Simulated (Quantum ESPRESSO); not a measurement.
**MgO (Periclase): zone-centre phonons**

Which modes does MgO (Periclase) have at the zone centre?

Calculated with Quantum ESPRESSO 7.5; DFT LDA, scalar-relativistic, plane waves, PseudoDojo norm-conserving pseudopotentials.

**What experiment says.**

“Infrared Optical Properties of Ferropericlase (Mg1-xFexO): Experiment and Theory” (2007, arxiv:0704.2267) quotes from earlier work for MgO, rocksalt (bulk crystal): lattice constant a (cubic lattice constant) 4.212 Å [literature value, temperature not stated]; ε∞ (high-frequency dielectric constant) 2.95 ± 0.1 at 295 K; infrared mode (TO phonon at Gamma (T1u)) 396.5 cm⁻¹ at 295 K.

Most raw output is cut from this account.

The database entry behind the starting cell differs from later determinations by our own check (about 0.1 % long), so it need not match the best structure at ambient conditions.

### Step 1. The structure

It takes space group Fm-3m (No. 225, cubic). The conventional cell has a = 4.217 Å, b = 4.217 Å, c = 4.217 Å, α = 90.00°, β = 90.00°, γ = 90.00°. Nearest to Mg lie 6 O at 2.11 Å. O has 6 Mg at 2.11 Å nearest. Farther neighbours and most contacts between anions are not listed.

Coordinates:

```cif
data_structure
_symmetry_space_group_name_H-M 'Fm-3m'
_symmetry_Int_Tables_number 225
_cell_length_a 4.2170
_cell_length_b 4.2170
_cell_length_c 4.2170
_cell_angle_alpha 90.000
_cell_angle_beta 90.000
_cell_angle_gamma 90.000
_cell_volume 74.99
loop_
_atom_site_label
_atom_site_type_symbol
_atom_site_symmetry_multiplicity
_atom_site_Wyckoff_symbol
_atom_site_fract_x
_atom_site_fract_y
_atom_site_fract_z
_atom_site_occupancy
Mg1 Mg 4 a 0.00000 0.00000 0.00000 1
O1 O 4 b 0.50000 0.00000 0.00000 1
```

### Step 2. A probe with smearing

A cheap run with smearing and empty bands tells whether the crystal has a gap, which decides between fixed occupations and smearing later on.

Contents of probe.in:

```
&control
   calculation = 'scf'
   prefix = 'x'
   outdir = './tmp'
   pseudo_dir = './pseudo'
   tprnfor = .true.
   tstress = .true.
   verbosity = 'high'
/
&system
   ibrav = 0
   nat = 2
   ntyp = 2
   ecutwfc = 84.0
   occupations = 'smearing'
   smearing = 'gaussian'
   degauss = 0.01
/
&electrons
   conv_thr = 1.0d-07
   mixing_beta = 0.7
   electron_maxstep = 100
/
ATOMIC_SPECIES
 Mg     24.3050  Mg.upf
 O      15.9990  O.upf
CELL_PARAMETERS angstrom
     0.000000000    2.108500000    2.108500000
     2.108500000    0.000000000    2.108500000
     2.108500000    2.108500000    0.000000000
ATOMIC_POSITIONS crystal
 Mg     0.000000000   0.000000000   0.000000000
 O      0.500000000   0.500000000   0.500000000
K_POINTS automatic
 8 8 8 0 0 0
```

Run with:

```
$ OMP_NUM_THREADS=1 mpirun -n 4 pw.x -nk 4 -in probe.in > probe.out
```

It took 4.7 s on 4 MPI ranks of Intel Xeon Platinum 8175M at 2.50GHz (Skylake/Cascade Lake), shared host; 18 s of CPU time.

Numbers from this step:

| Item | Value |
| --- | --- |
| volume per atom | 9.374 Å³ |
| pressure | -6.528 GPa |
| gap on the k-mesh | 4.655 eV |

A gap of 4.7 eV opens on this mesh, so the crystal is taken as an insulator; the start stands at -6.5 GPa.

### Step 3. Relaxing the cell and atoms

The relaxation runs at a cutoff a fifth above that of the response, since stress converges more slowly with the basis than frequencies do. Forces and stress are brought to rest with tight thresholds.

Contents of relax.in:

```
&control
   calculation = 'vc-relax'
   prefix = 'x'
   outdir = './tmp'
   pseudo_dir = './pseudo'
   tprnfor = .true.
   tstress = .true.
   forc_conv_thr = 2.0d-05
   etot_conv_thr = 1.0d-07
   nstep = 40
/
&system
   ibrav = 0
   nat = 2
   ntyp = 2
   ecutwfc = 101
   occupations = 'fixed'
   nbnd = 10
/
&electrons
   conv_thr = 1.0d-11
   mixing_beta = 0.7
   electron_maxstep = 100
/
&ions
/
&cell
   press_conv_thr = 0.2
/
ATOMIC_SPECIES
 Mg     24.3050  Mg.upf
 O      15.9990  O.upf
CELL_PARAMETERS angstrom
     0.000000000    2.108500000    2.108500000
     2.108500000    0.000000000    2.108500000
     2.108500000    2.108500000    0.000000000
ATOMIC_POSITIONS crystal
 Mg     0.000000000   0.000000000   0.000000000
 O      0.500000000   0.500000000   0.500000000
K_POINTS automatic
 8 8 8 0 0 0
```

Run with:

```
$ OMP_NUM_THREADS=1 mpirun -n 4 pw.x -nk 4 -in relax.in > relax.out
```

Wall time 23 s (4 MPI ranks); 90 s of CPU time.

Relaxation path:

| step | energy less that of the first step (eV) | largest force (eV/Å) | pressure (GPa) | volume (Å³) |
| --- | --- | --- | --- | --- |
| 1 | 0.0000 | 0.0000 | -6.43 | 18.75 |
| 2 | -0.0149 | 0.0000 | -1.29 | 18.14 |
| 3 | -0.0155 | 0.0000 | 0.09 | 17.99 |
| 4 | -0.0155 | 0.0000 | 0.00 | 18.00 |
| 5 | -0.0155 | 0.0000 | 0.00 | 18.00 |
| 6 | -0.0155 | 0.0000 | 0.00 | 18.00 |

| conventional cell, symmetrised | before | after | change |
| --- | --- | --- | --- |
| a (Å) | 4.217 | 4.160 | -1.3 % |
| b (Å) | 4.217 | 4.160 | -1.3 % |
| c (Å) | 4.217 | 4.160 | -1.3 % |
| volume (Å³/atom) | 9.37 | 9.00 | -4.0 % |

The relaxed structure:

```
CELL_PARAMETERS angstrom
0.00000 2.08016 2.08016
2.08016 0.00000 2.08016
2.08016 2.08016 0.00000
ATOMIC_POSITIONS crystal
Mg 0.00000 0.00000 0.00000
O 0.50000 0.50000 0.50000
```

The last row of the table of steps is pw.x's closing run on a basis chosen anew for the final cell, so its energy can jump.

Read from the output:

```yaml
volume_per_atom: 9.001 Å³
pressure: -0.004 GPa
gap_on_the_k_mesh: 5.062 eV
```

The volume changes by -4.0 % from the cell with which this run began.

### Step 4. Ground state

Perturbation theory inherits every error of the wavefunctions, so the threshold is set near the limit of the arithmetic. With a gap, occupations are fixed, which also allows the response to an electric field.

Contents of scf.in:

```
&control
   calculation = 'scf'
   prefix = 'x'
   outdir = './tmp'
   pseudo_dir = './pseudo'
   tprnfor = .true.
   tstress = .true.
/
&system
   ibrav = 0
   nat = 2
   ntyp = 2
   ecutwfc = 84.0
   occupations = 'fixed'
   nbnd = 10
/
&electrons
   conv_thr = 1.0d-12
   mixing_beta = 0.7
   electron_maxstep = 100
/
ATOMIC_SPECIES
 Mg     24.3050  Mg.upf
 O      15.9990  O.upf
CELL_PARAMETERS angstrom
     0.000000000    2.080161141    2.080161141
     2.080161141    0.000000000    2.080161141
     2.080161141    2.080161141    0.000000000
ATOMIC_POSITIONS crystal
 Mg     0.000000000   0.000000000   0.000000000
 O      0.500000000   0.500000000   0.500000000
K_POINTS automatic
 8 8 8 0 0 0
```

Run with:

```
$ OMP_NUM_THREADS=1 mpirun -n 4 pw.x -nk 4 -in scf.in > scf.out
```

It took 5.9 s on 4 MPI ranks; 23 s of CPU time.

Numbers from this step:

* pressure: -0.065 GPa

The cell stands at -0.065 GPa, close enough for phonons.

### Step 5. Zone-centre response

At q = 0 one unit cell holds all displacements; symmetry groups them into irreducible representations that are solved one by one. The response to a field gives ε∞ and the Born charges, which polar modes need.

Contents of ph.in:

```
phonons
&inputph
   prefix = 'x'
   outdir = './tmp'
   fildyn = 'g.dyn'
   tr2_ph = 1.0d-18
   epsil = .true.
/
0.000000000000 0.000000000000 0.000000000000
```

Run with:

```
$ OMP_NUM_THREADS=1 mpirun -n 4 ph.x -nk 4 -in ph.in > ph.out
```

Wall time 72 s (4 MPI ranks); 4.8 min of CPU time.

This step gave:

- miss of the charge sum rule: 4.10e-4 e
- largest acoustic frequency at the zone centre before the sum rule: 3.33 cm⁻¹
- highest optical zone-centre mode (no LO-TO term): 409.2 cm⁻¹
- lowest optical zone-centre mode: 409.2 cm⁻¹
- mean high-frequency dielectric constant: 3.171
- largest Born charge in size (third of the trace): 1.972 e

Born charge (rows field, columns displacement), before the sum rule (e), principal values of the symmetric part by kind of site:

| atom | atoms with these values | low | middle | high | mean |
| --- | --- | --- | --- | --- | --- |
| Mg1 | 1 | 1.97 | 1.97 | 1.97 | 1.97 |
| O2 | 1 | -1.97 | -1.97 | -1.97 | -1.97 |

In full for O2:

```
-1.97  0.00  0.00
 0.00 -1.97  0.00
 0.00  0.00 -1.97
```

High-frequency dielectric tensor:

```
3.17 0.00 0.00
0.00 3.17 0.00
0.00 0.00 3.17
```

The acoustic modes at Γ come out as far as 3.3 cm⁻¹ from zero, where they should vanish, a small numerical error; the Born charges miss their sum rule by 4.1e-4 e, which is good.

### Step 6. Zone-centre analysis

A rigid shift of the crystal must cost nothing, but grids and finite bases break this; the acoustic sum rule is imposed before the matrix is diagonalised again. With Born charges the intensities follow, and the static dielectric tensor.

Contents of dynmat.in:

```
&input
   fildyn = 'g.dyn'
   asr = 'simple'
   fileig = 'dynmat.eig'
   lperm = .true.
/
```

Run with:

```
$ dynmat.x -in dynmat.in > dynmat.out
```

Wall time 0.65 s (1 thread).

Numbers from this step:

```yaml
mean_static_dielectric_constant: 9.751
```

Unit eigenvectors of the mass-weighted matrix after the sum rule; no LO-TO term. The modes at Γ (shares of kinetic energy by element, %):

| mode | frequency (cm⁻¹) | symmetry | Mg % | O % |
| --- | --- | --- | --- | --- |
| 1 | 0.0 | acoustic | 60 | 40 |
| 2 | 0.0 | acoustic | 60 | 40 |
| 3 | 0.0 | acoustic | 60 | 40 |
| 4 | 409.2 | T1u | 40 | 60 |
| 5 | 409.2 | T1u | 40 | 60 |
| 6 | 409.2 | T1u | 40 | 60 |

Displacements in mode 6 (409.2 cm⁻¹), the largest set to 1:
```
Mg1  0.00  0.00 -0.66
O2   0.00  0.00  1.00
```

Degenerate modes summed, no LO-TO term. Lines of the infrared spectrum (strongest = 100):

| position (cm⁻¹) | lines merged | label | IR intensity, relative |
| --- | --- | --- | --- |
| 409 | 3 | T1u | 100 |

Static dielectric tensor (ions relaxed, fixed cell):

```
9.75 0.00 0.00
0.00 9.75 0.00
0.00 0.00 9.75
```

The rule moves no optical mode by more than 0.1 cm⁻¹.

### Step 7. Modes along a direction of q (1 0 0)

A longitudinal polar mode sets up a macroscopic field that stiffens it; the term hangs on the direction from which q goes to zero.

Contents of dynmat.in:

```
&input
   fildyn = 'g.dyn'
   asr = 'simple'
   fileig = 'dynmat.eig'
   q(1) = 1.0
   q(2) = 0.0
   q(3) = 0.0
/
```

Run with:

```
$ dynmat.x -in dynmat.in > dynmat.out
```

It took 0.66 s on 1 thread.

Read from the output:

```
highest mode moved by the LO-TO term : 717.5 cm⁻¹
```

Zone-centre frequencies as printed; negative means imaginary. Modes:

| mode | frequency (cm⁻¹) |
| --- | --- |
| 1 | 0 |
| 2 | 0 |
| 3 | 0 |
| 4 | 409.2 |
| 5 | 409.2 |
| 6 | 717.5 |

The field moves one mode, from 409 to 718 cm⁻¹; the others stay.

### Step 8. Summary of results

```yaml
space_group_after_relaxation: Fm-3m
volume_per_atom: 9.00 Å³
gap_on_the_k_mesh: 5.06 eV
highest_optical_zone_centre_mode_no_lo_to_term: 409.2 cm⁻¹
highest_mode_moved_by_the_lo_to_term: 717.5 cm⁻¹
mean_high_frequency_dielectric_constant: 3.17
largest_born_charge_in_size_third_of_the_trace: 1.97 e
mean_static_dielectric_constant: 9.75
imaginary_optical_modes_at_the_zone_centre_no_q_mesh_in_this_session: none
```

At the LDA level the optical modes of MgO (Periclase) at the zone centre (no LO-TO term) lie at 409 cm⁻¹. Along the directions run, the highest mode that the macroscopic field moves lies at 717 cm⁻¹. Lattice motion raises the mean dielectric constant from 3.171 to 9.751. The Born charge of O is -1.972 e against a formal charge of -2, close to the ionic value. The Lyddane-Sachs-Teller relation holds: (ωLO/ωTO)² is 3.07 and ε₀/ε∞ is 3.07. Left out of this account: PBE with PseudoDojo NC, since it is gradient-corrected and no frozen-mode check or second program bears its response out; PBEsol with PseudoDojo NC, since it is gradient-corrected and no frozen-mode check or second program bears its response out. What is said of the levels holds for those shown. These are harmonic frequencies at zero temperature: anharmonic shifts and linewidths and thermal expansion are left out.

Comparison with the measured values:

| quantity | measured | LDA PseudoDojo norm-conserving, Quantum ESPRESSO |
| --- | --- | --- |
| lattice constant a (Å) | 4.212 | 4.160 (-1.2 %) |
| ε∞ (mean of the tensor) | 2.95 | 3.17 (+7.5 %) |
| infrared mode, TO phonon at Gamma (T1u) (cm⁻¹) | 396.5 | 409 (+3.2 %) |

Measured values from arxiv:0704.2267 (2007).

How well it matches: The lattice constant a is off by -1.2 %: fair agreement. The ε∞ is off by +7.5 %: fair agreement. The infrared mode is off by +3.2 %: fair agreement. The grades are ours: good and fair within 0.7 and 1.5 % for the lattice constant a, 7 and 18 % for the ε∞ and 3 and 7 % for the infrared mode. Zero-point motion and thermal expansion (measured at up to 295 K) are not in the computed lattice constants and infrared mode.

[Host names and launcher messages were left out of these logs when they were recorded.]

[Logs are printed without paths, hosts, clocks, repeated set-up lines and the standing remarks that a program may print on its own settings, such as how far it seeks lower states.]

[Hosts, paths, dates, database ids (printed as entryN), source tags and the programs' standing remarks are cut or masked in the printed files.]
